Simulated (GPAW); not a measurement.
**STM contrast on a 9-layer slab of Sr(110)**

The cell holds 9 atoms: 9 Sr. Cell: a = 6.080 Å, b = 4.299 Å, c = 31.197 Å, α = 90.0°, β = 90.0°, γ = 90.0°. Vacuum lies along c.

```
Sr
1.0
     6.08000    0.00000    0.00000
     0.00000    4.29921    0.00000
     0.00000    0.00000   31.19684
Sr
9
Direct
  0.00000 0.00000 0.22438
  0.50000 0.50000 0.29329
  0.00000 0.00000 0.36219
  0.50000 0.50000 0.43110
  0.00000 0.00000 0.50000
  0.50000 0.50000 0.56878
  0.00000 0.00000 0.63913
  0.50000 0.50000 0.70635
  0.00000 0.00000 0.77421
```

* method: GPAW, PAW setups; slab in vacuum (and 1 further level or step)
* program: GPAW 26.7.0
* settings of one run: mode pw, cutoff 400 eV, PBE, k mesh (5, 7), fermi-dirac smearing, smearing width 0.1 eV, nbands 160, dipole on, probe 4.8 Å, height 3 Å, STM (-1, 1) V
* cost: 3 runs, 30 min in all on 1 thread of Intel Xeon Platinum 8375C at 2.90GHz (Ice Lake), shared host (the runs of this entry)
* notes: The images are of Tersoff-Hamann type: an s-wave tip, no tip-sample forces, heights closer than in a microscope. The in-plane lattice was kept as typed, which isn’t the functional’s own and leaves some strain; spin-orbit coupling and temperature are left out.
* work function, both faces: 2.60 eV
* dipole along the normal: -2.9e-4 e Å
* corrugation at -1 V: 0.805 Å
* corrugation at 1 V: 0.901 Å

The tip height varies by 0.81 to 0.90 Å over the cell, much the same at every bias tried. Negative sample bias images filled states, positive bias empty ones. The measured value for polycrystalline Sr, which weights the faces of low work function, is 2.59 eV (as compiled in "Anisotropic work function of elemental crystals", 2019, arxiv:1902.07811); the relaxed upper face lies 0.0068 eV over it with PBE. Measured work functions scatter by a tenth of an eV or more between methods.

[Logs are printed without paths, hosts, clocks, repeated set-up lines and the standing remarks that a program may print on its own settings, such as how far it seeks lower states.]

[Hosts, paths, dates, database ids (printed as entryN), source tags and the programs' standing remarks are cut or masked in the printed files.]
